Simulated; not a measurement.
# EuAl2Ge2: which magnetic order is lowest, part 2 of 2

A self-consistent run ends on one state, which hangs on the start. Several orders of EuAl2Ge2 are therefore started and their energies compared.

Plane-wave spin-polarised DFT; first run at PBE with U = 6 eV on Eu f; each input names its own settings.

So far. Step 2 (Start 1: ferro +): The run ends ferromagnetic, with moments up to 6.90 μB.

### 3. Order 2, typed as antiferro q=(0,1/2,0) +−

Level of this step: PBE with U = 6 eV on Eu f; plane-wave spin-polarised DFT, collinear, default PAW files, self-consistent single point.

Wavevectors q are in fractions of the reciprocal vectors of the first cell as typed.

Now an order with opposed moments, at the same cutoff and smearing.

This order needs a doubled cell of 10 atoms.

Contents of input.yaml:

```yaml
crystal:
  lattice:
    - [4.214, 0.0, 0.0]
    - [-4.214, 7.298862103, 0.0]
    - [0.0, 0.0, 7.32]
  atoms:
    - { symbol: Eu, position: [0.0, 0.0, 0.0], spin: 7.0 }
    - { symbol: Eu, position: [0.0, 0.5, 0.0], spin: -7.0 }
    - { symbol: Al, position: [0.3333333333, 0.3333333334, 0.6383] }
    - { symbol: Al, position: [0.3333333333, 0.8333333333, 0.6383] }
    - { symbol: Al, position: [0.6666666667, 0.1666666666, 0.3617] }
    - { symbol: Al, position: [0.6666666667, 0.6666666666, 0.3617] }
    - { symbol: Ge, position: [0.3333333333, 0.3333333334, 0.2684] }
    - { symbol: Ge, position: [0.3333333333, 0.8333333333, 0.2684] }
    - { symbol: Ge, position: [0.6666666667, 0.1666666666, 0.7316] }
    - { symbol: Ge, position: [0.6666666667, 0.6666666666, 0.7316] }
magnetization:
  spin_polarized: true
kpoints:
  mp_grid: { grid: [10, 5, 6] }
hamiltonian:
  xc: pbe
  hubbard: { sites: [{ species: Eu, l: f, u_eff: 6.0 }] }
scf:
  occupations: { method: fermi_dirac, width: 0.05 }
  lower_state_search: "off"
checkpoint:
  write: ground.run
  compress: false
  write_wavefunctions: false
  write_every: 100000
```

On the command line:

```console
> dft run input.yaml --threads 4 --pin off --max-ram 8192MiB --backend cpu --events-out ev --progress --plain --runs-dir out
```

Numbers of over 12 decimals in the logs are rounded to 6 here.

The program printed:

```text
[...]
Crystal: 10 atoms, lattice volume = 225.144 Å³
Basis set: ecut = 420 eV, 4415 PW (Γ)
Bands: 70, of which v1, the nominal top of the filled ones, is band 51 counted from 1 (50 counted from 0)
Symmetry: 4 space group operations
[...]
k-points: 96 of 300
[...]
Starting moments: Σ|m| = 14 μB on 2 of 10 sites
Starting magnetic order: antiferromagnet; a translation exchanges its spin sublattices: spin-degenerate at every k-point
[...]
WARN: the translation (0, 0.5, 0) carries every atom to within crystal.symmetry.tolerance of an atom of its element with the starting moment reversed, but both spin channels are solved: site 2 translated lies 7.07e-11 (fractional; 3.65e-10 Å) from site 3 (counted from 0 in this solve's list of atoms, which can differ from the deck's where the deck declares a space group, asks for a supercell or sets defects), and one [...]
SCF iter   1: F=—  HF=-36863.326650 eV  |F-HF|=—  |Δ(HF+E_count)|=         —  Δρ=1.71e-1 (↑1.71e-1 ↓1.71e-1)  dr2=7.96e0  dr2_m=5.86e1  M=-0.000 μB ∫|m|=14.925 μB  β_m=1.00  ethr=3.10e-3  ⟨swp⟩=6.4  Hψ=57762  notcnv=0  defer=127
[...]
SCF iter  11: F=—  HF=-36866.522281 eV  |F-HF|=—  |Δ(HF+E_count)|=   3.18e-2  Δρ=2.54e-4 (↑2.54e-4 ↓2.54e-4)  dr2=2.02e-5  dr2_m=1.28e-4  M=-0.000 μB ∫|m|=14.357 μB  β_m=0.30  ethr=5.26e-7  ⟨swp⟩=2.0  Hψ=21253  notcnv=0  defer=1977
[...]
spin-set hold released at iteration 11 (site moments contracting): the magnetisation degrees of freedom join the quasi-Newton model from the next iteration; the mixer history was flushed
SCF iter  12: F=—  HF=-36866.538211 eV  |F-HF|=—  |Δ(HF+E_count)|=   1.59e-2  Δρ=2.25e-4 (↑2.25e-4 ↓2.25e-4)  dr2=2.14e-5  dr2_m=1.03e-4  M=0.000 μB ∫|m|=14.356 μB  β_m=0.65  ethr=1.98e-8  ⟨swp⟩=3.0  Hψ=27005  notcnv=0  defer=1977
[...]
SCF iter  17: F=-36866.554639 eV  HF=-36866.554639 eV  |F-HF|=3.04e-8  |Δ(HF+E_count)|=   2.94e-8  Δρ=1.42e-6 (↑1.42e-6 ↓1.42e-6)  dr2=6.24e-8  dr2_m=4.04e-10  M=0.000 μB ∫|m|=14.354 μB  ethr=9.80e-11  ⟨swp⟩=3.0  Hψ=25691  notcnv=0
SCF 1 converged in 17 iterations: F = -36866.554639 eV  dr2 = 6.24e-8
[...]
SCF converged after 17 iterations
Magnetization: 0.0000 μB (51.0000 up, 51.0000 down)
Absolute magnetization: 14.3565 μB (∫|ρ↑−ρ↓|, with the PAW one-centre terms)
[...]
Per-site moments (μB) at R_I (Å): [(6.897684, 1.289962), (-6.897684, 1.289962), (-0.00140703, 1.042385), (0.00140703, 1.042385), (0.00140703, 1.042385), (-0.00140703, 1.042385), (0.00307023, 1.042385), (-0.00307023, 1.042385), (-0.00307023, 1.042385), (0.00307023, 1.042385)]
Free energy (F): -36866.554639 eV
[...]
Internal energy: -36866.543044 eV  (E = F + TS)
E sigma→0 (E₀):  -36866.548841 eV
Entropy (-TS):   -0.011595 eV (-1.160 meV/atom)
Fermi energy:    9.007558 eV
[...]
Occupation matrices written to <dir>
```

Elapsed: 82 s, on 4 threads of Arm Neoverse V1, shared host; peak memory 2.7 GiB; 5.4 min of CPU time.

Site moment by atom:

| atom | site moment (μB) |
| --- | --- |
| Eu1 | 6.90 |
| Eu2 | -6.90 |
| Al3 | 0.00 |
| Al4 | 0.00 |
| Al5 | 0.00 |
| Al6 | 0.00 |
| Ge7 | 0.00 |
| Ge8 | 0.00 |
| Ge9 | 0.00 |
| Ge10 | 0.00 |

The run ends antiferromagnetic, with moments up to 6.90 μB, 0.560 meV an atom above the first run in free energy.

### 4. The states side by side

Lowest of the starts tried; no proof of the ground state. Ranking, by row:

| typed order | final state | order kept | energy over the lowest (meV an atom) | energy (meV a magnetic atom) | largest moment (μB) | net moment (μB a cell) | atoms |
| --- | --- | --- | --- | --- | --- | --- | --- |
| ferro + | ferromagnetic | yes | 0 | 0 | 6.895 | 7.023 | 5 |
| antiferro q=(0,1/2,0) +- | antiferromagnetic | yes | 0.56 | 2.802 | 6.898 | 0 | 10 |

### 5. What came out

| Item | Value |
| --- | --- |
| lowest state found | ferromagnetic (typed ferro +) |
| largest site moment in that state | 6.90 μB |
| net moment a cell in that state | 7.02 μB |
| next state | antiferromagnetic, 2.80 meV a magnetic atom higher |

In words: Of the runs that finished, the ferromagnetic state from the start «ferro +» lies lowest, with moments up to 6.90 μB, 2.8 meV a magnetic atom below the next, an antiferromagnetic state. The moments on Eu change by no more than 1 % between the orders, so they keep their size. A coupling run on the lowest state with moments reads a negative rotation (-3.5 meV a cell at q = (0.00, 0.00, -0.50) of its cell, a point of a coarse mesh), so another order, collinear or not, may lie lower; for orders in the ranking the self-consistent energies outweigh this reading.

To bear in mind: Only free energies at a smearing of 0.05 eV are compared; with states at the Fermi level the differences shift at zero width. Only 2 distinct end states were reached, which is no proof of the ground state: further patterns and wavevectors are not in the ranking. Computed site moments are spin alone, and a bulk measurement is set against the net moment of the parallel state; measured ones hold the orbital part as well. The cell is a database entry; whether it is the phase that this substance takes at low temperature was not checked, so the results belong to this structure alone. The program's own search for lower states was off in the run that this rests on. The 4f shell is half filled, so it carries no orbital moment to first order.

Comparison with the measured values:

```
                                     quantity  measured  PBE with U = 6 eV on Eu f
moment (net of the parallel state, a Eu) (μB)         7              7.02 (+0.3 %)
```

Measured values from arxiv:2301.09613 (2023).

How well it matches: The moment is off by +0.3 %. No cell relaxation is part of this session.

[Logs and program files are shortened in this print: banners, set-up blocks, solver, clock and traceback lines can be left out without a mark of their own.]

[Logs are printed without paths, hosts, clocks, repeated set-up lines and the standing remarks that a program may print on its own settings, such as how far it seeks lower states.]

[Hosts, paths, dates, database ids (printed as entryN), source tags and the programs' standing remarks are cut or masked in the printed files.]

[Where a cell is said to come from a database of computed structures, the database is the Materials Project.]
